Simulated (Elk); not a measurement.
# Fixed-spin-moment curve of MnRh, part 2 of 2

How stiff is the moment of MnRh, and are there other minima?

Elk 11.2.3 (patched build); PBE; all-electron APW+lo, Dirac cores, scalar-relativistic bands.

So far, magnetization (μB): step 2 (unconstrained state) 4.14.

### 3. Moment fixed at 3.497 μB

Holding the total moment away from its free value maps the energy around and beyond the minimum.

A uniform field is adjusted until the total moment meets the target; the run goes on from the state before.

elk.in

```
tasks
  1

xctype
  20

rgkmax
  7.0

nempty
  12

swidth
  0.003

reducebf
  0.5

epsengy
  1e-05

maxscl
  120

lmaxi
  2

spinpol
  .true.

fsmtype
  1

momfix
  0.000000 0.000000 3.497000

taufsm
  0.02

sppath
  './'

avec
  5.75232632336 0.00000000000 0.00000000000
  0.00000000000 5.75232632336 0.00000000000
  0.00000000000 0.00000000000 5.75232632336

atoms
  2
  'Mn.in'
  1
  0.0000000000 0.0000000000 0.0000000000   0.000000 0.000000 -0.000105
  'Rh.in'
  1
  0.5000000000 0.5000000000 0.5000000000   0.000000 0.000000 0.000000

ngridk
  8 8 8
```

On the command line:

```bash
> OMP_NUM_THREADS=2 elk
```

Numbers of over 12 decimals in the logs are rounded to 6 here.

Output:

```text
┌─────────────────────────┐
│ Elk code version 11.2.3 │
└─────────────────────────┘

All units are atomic (Hartree, Bohr, etc.)

┌──────────────────────────────────────────┐
│ Ground-state run resuming from STATE.OUT │
└──────────────────────────────────────────┘

Lattice vectors :
   5.752326323       0.000000000       0.000000000
   0.000000000       5.752326323       0.000000000
   0.000000000       0.000000000       5.752326323

Species : 1 (Mn)
 muffin-tin radius :    2.367197149
 atomic positions (lattice), magnetic fields (Cartesian) :
  1 :   0.00000000  0.00000000  0.00000000    0.00000000  0.00000000  0.00000000

Species : 2 (Rh)
 muffin-tin radius :    2.564463578
 atomic positions (lattice), magnetic fields (Cartesian) :
  1 :   0.50000000  0.50000000  0.50000000    0.00000000  0.00000000  0.00000000

Total number of atoms per unit cell :    2
Total muffin-tin volume :    126.2082717
 ratio of muffin-tin to unit cell volume :   0.6630667861

Spin treatment :
 spin-polarised
 global magnetic field (Cartesian) :    0.000000000       0.000000000       0.000000000
 collinear magnetisation in z-direction
 fixed spin moment (FSM) calculation, type :    1
  fixing total moment to (Cartesian) :
     0.000000000       0.000000000       3.497000000

Number of Bravais lattice symmetries :   48
Number of crystal symmetries         :   48
Crystal has inversion symmetry
Real symmetric eigensolver will be used

k-point grid :      8     8     8
k-point offset :    0.000000000       0.000000000       0.000000000
k-point set is reduced with full crystal symmetry group
Total number of k-points :       35

Muffin-tin radius times maximum |G+k| :    7.000000000
 using average radius
Maximum |G+k| for APW functions       :    2.838800310
Maximum (1/2)|G+k|²                   :    4.029393600
Maximum |G| for potential and density :    12.00000000
Constant for pseudocharge density :    8
 order of it for each species :   15  15
 order of it for pair densities of each species (exact exchange by exxq0 0: 15) :    9  11
Radial integration step length :    1

G-vector grid sizes :     24    24    24
Number of G-vectors :     5497

Maximum angular momentum used for
 APW functions            :    8
 outer part of muffin-tin :    6

Number of empty states         :     24
Total number of valence states :     82
Total number of core states    :     38

Third-order local-orbitals added for an l without core states : T
Total number of local-orbitals :     41

Exchange-correlation functional :     20     0     0
 Perdew-Burke-Ernzerhof, Phys. Rev. Lett. 77, 3865 (1996)
 gradient requirement :    1
 generalised gradient approximation (GGA)

Smearing type :    3
 Fermi-Dirac
Smearing width :   0.3000000000E-02
Effective electronic temperature (K) :    947.3250744

Mixing type :    1
 Adaptive linear mixing

Potential read in from STATE.OUT

┌──────────────────────────────┐
│ Self-consistent loop started │
└──────────────────────────────┘

[... earlier loops left out ...]

┌──────────────────┐
│ Loop number : 43 │
└──────────────────┘

Energies :
 Fermi                       :     0.324086
 sum of occupied eigenvalues :     -3529.9340352973
 electron kinetic            :      6160.8192012314
 core electron kinetic       :      5891.2727355607
 Coulomb                     :     -11913.443150088
 Coulomb potential           :     -9441.6598788177
 nuclear-nuclear             :     -810.38467976315
 electron-nuclear            :     -12792.619544632
 Hartree                     :      1689.5610743079
 Madelung                    :     -7192.6132106788
 xc potential                :     -248.92986884778
 xc effective B-field        :    -0.205550
 external B-field            :      0.000000
 exchange                    :     -187.76023945696
 correlation                 :     -3.534371
 electron entropic           :    -0.23937840837203E-02
 total energy                :     -5943.9209534560
 (external B-field energy excluded from total)

Density of states at Fermi energy :    80.67645972
 (states/Hartree/unit cell)

Estimated indirect band gap :   0.9685712466E-03
 from k-point 30 to k-point 22
Estimated direct band gap   :   0.3168902160E-02
 at k-point 12

Charges :
 core                        :    38.00000000
 valence                     :    32.00000000
 interstitial                :    2.214901578
 muffin-tins (core leakage)
  species : 1 (Mn)
   atom 1                    :    23.73451030     ( -0.2238844186E-06)
  species : 2 (Rh)
   atom 1                    :    44.05058812     ( -0.3148896504E-06)
 total in muffin-tins        :    67.78509842
 total calculated charge     :    69.99973662
 total charge                :    70.00000000
 error                       :   0.2633771662E-03

Moments :
 interstitial                :   0.3651474192E-01
 muffin-tins
  species : 1 (Mn)
   atom 1                    :    3.250208471
  species : 2 (Rh)
   atom 1                    :   0.2102745714
 total in muffin-tins        :    3.460483042
 total moment                :    3.496997784

FSM global effective field   :   0.1202777181E-01

┌──────────────────────────────┐
│ Self-consistent loop stopped │
└──────────────────────────────┘

Wrote STATE.OUT
```

Elapsed: 2.1 min, on 2 threads of Arm Neoverse V2, shared host; peak memory 0.15 GiB.

Numbers from this step:

- magnetization: 3.497 μB

It lies 144 meV a cell above the free run.

### 4. Moment fixed at 2.797 μB

Changes to elk.in since step 3:

```diff
@@ -34,3 +34,3 @@
 momfix
-  0.000000 0.000000 3.497000
+  0.000000 0.000000 2.797000
```

On the command line:

```bash
> OMP_NUM_THREADS=2 elk
```

Output:

```text
┌─────────────────────────┐
│ Elk code version 11.2.3 │
└─────────────────────────┘

All units are atomic (Hartree, Bohr, etc.)

┌──────────────────────────────────────────┐
│ Ground-state run resuming from STATE.OUT │
└──────────────────────────────────────────┘

Lattice vectors :
   5.752326323       0.000000000       0.000000000
   0.000000000       5.752326323       0.000000000
   0.000000000       0.000000000       5.752326323

Species : 1 (Mn)
 muffin-tin radius :    2.367197149
[...]
total in muffin-tins        :    67.78434328
 total calculated charge     :    69.99974823
 total charge                :    70.00000000
 error                       :   0.2517745122E-03

Moments :
 interstitial                :   0.3801420553E-01
 muffin-tins
  species : 1 (Mn)
   atom 1                    :    2.941406130
  species : 2 (Rh)
   atom 1                    :  -0.1824115970
 total in muffin-tins        :    2.758994533
 total moment                :    2.797008738

FSM global effective field   :   0.1414196053E-01

┌──────────────────────────────┐
│ Self-consistent loop stopped │
└──────────────────────────────┘

Wrote STATE.OUT

[key lines of the parts left out:]
total energy                :     -5943.9117891019
```

Run time: 4.8 min. Hardware: 2 threads; peak memory 0.15 GiB; 9.3 min of CPU time.

Read from the output:

```
magnetization : 2.797 μB
```

It lies 393 meV a cell above the free run.

### 5. Moment fixed at 5.595 μB

Changes to elk.in since step 4:

```diff
@@ -34,3 +34,3 @@
 momfix
-  0.000000 0.000000 2.797000
+  0.000000 0.000000 5.595000
```

On the command line:

```bash
> OMP_NUM_THREADS=2 elk
```

Output:

```text
┌─────────────────────────┐
│ Elk code version 11.2.3 │
└─────────────────────────┘

All units are atomic (Hartree, Bohr, etc.)

┌──────────────────────────────────────────┐
│ Ground-state run resuming from STATE.OUT │
└──────────────────────────────────────────┘

Lattice vectors :
   5.752326323       0.000000000       0.000000000
   0.000000000       5.752326323       0.000000000
   0.000000000       0.000000000       5.752326323

Species : 1 (Mn)
 muffin-tin radius :    2.367197149
[...]
total in muffin-tins        :    67.83588046
 total calculated charge     :    69.99978575
 total charge                :    70.00000000
 error                       :   0.2142539534E-03

Moments :
 interstitial                :   0.2689601640
 muffin-tins
  species : 1 (Mn)
   atom 1                    :    4.033904854
  species : 2 (Rh)
   atom 1                    :    1.292135156
 total in muffin-tins        :    5.326040010
 total moment                :    5.595000174

FSM global effective field   :  -0.3798014606E-01

┌──────────────────────────────┐
│ Self-consistent loop stopped │
└──────────────────────────────┘

Wrote STATE.OUT

[key lines of the parts left out:]
total energy                :     -5943.8957114035
```

The job ended after 90 s (2 threads; peak memory 0.14 GiB).

Numbers from this step:

- magnetization: 5.595 μB

It lies 831 meV a cell above the free run.

### 6. Moment fixed at 2.098 μB

Changes to elk.in since step 5:

```diff
@@ -34,3 +34,3 @@
 momfix
-  0.000000 0.000000 5.595000
+  0.000000 0.000000 2.098000
```

On the command line:

```bash
> OMP_NUM_THREADS=2 elk
```

Output:

```text
Warning(gndstate): failed to reach self-consistency after 120 loops

--- INFO.OUT ---
┌─────────────────────────┐
│ Elk code version 11.2.3 │
└─────────────────────────┘

All units are atomic (Hartree, Bohr, etc.)

┌──────────────────────────────────────────┐
│ Ground-state run resuming from STATE.OUT │
└──────────────────────────────────────────┘

Lattice vectors :
   5.752326323       0.000000000       0.000000000
   0.000000000       5.752326323       0.000000000
   0.000000000       0.000000000       5.752326323

Species : 1 (Mn)
[...]
total in muffin-tins        :    67.73205636
 total calculated charge     :    69.99977896
 total charge                :    70.00000000
[...]
Moments :
 interstitial                :  -0.1013980958
 muffin-tins
  species : 1 (Mn)
   atom 1                    :   0.7442581788
  species : 2 (Rh)
   atom 1                    :  -0.9666655316
 total in muffin-tins        :  -0.2224073528
 total moment                :  -0.3238054487

FSM global effective field   :  -0.1891491725E-01

┌──────────────────────────────┐
│ Self-consistent loop stopped │
└──────────────────────────────┘

Wrote STATE.OUT

[key lines of the parts left out:]
total energy                :     -5943.7370900671
```

Elapsed: 6.1 min, on 2 threads; peak memory 0.15 GiB.

The run stopped without converging, so none of its numbers is a property of the system.

The energy still jumps by eV from cycle to cycle: the cycles are not settling, and other mixing or another start is needed.

After 120 loops the RMS change of the potential stands at 5e-02 Ha, and it does not fall steadily.

### 7. E(M)

In all 9 moments were held (0, 0.699, 1.399, 2.098, 2.797, 3.497, 4.196, 4.895, 5.595 μB), each run going on from a saved state. The curve holds those that converged and the free run; sizes are given without sign.

The energy over the lowest by total spin moment:

```tsv
total spin moment (μB a cell)	energy over the lowest (meV a cell)
2.80	393
3.50	144
4.14	0
4.20	2.53
4.89	266
5.59	831
```

Table of slope dE/dM read from the holding field by total spin moment:

```tsv
total spin moment (μB a cell)	slope dE/dM read from the holding field (meV/μB)
2.80	-385
3.50	-327
4.20	68.6
4.89	575
5.59	1033
```

### 8. What came out

```
moment of the free run     : 4.14 μB a cell
moment of the lowest point : 4.14 μB a cell
```

In words: The curve is lowest at 4.14 μB a cell and has risen by 831 meV at 5.59 μB. 4 of 9 held runs did not converge (2.098, 1.399, 0.699, 0 μB), so the curve is unknown there and other minima can't be ruled out. The field's energy is not in the curve.

[Logs and program files are shortened in this print: banners, set-up blocks, solver, clock and traceback lines can be left out without a mark of their own.]

[Logs are printed without paths, hosts, clocks, repeated set-up lines and the standing remarks that a program may print on its own settings, such as how far it seeks lower states.]

[Hosts, paths, dates, database ids (printed as entryN), source tags and the programs' standing remarks are cut or masked in the printed files.]

[Where a cell is said to come from a database of computed structures, the database is the Materials Project.]
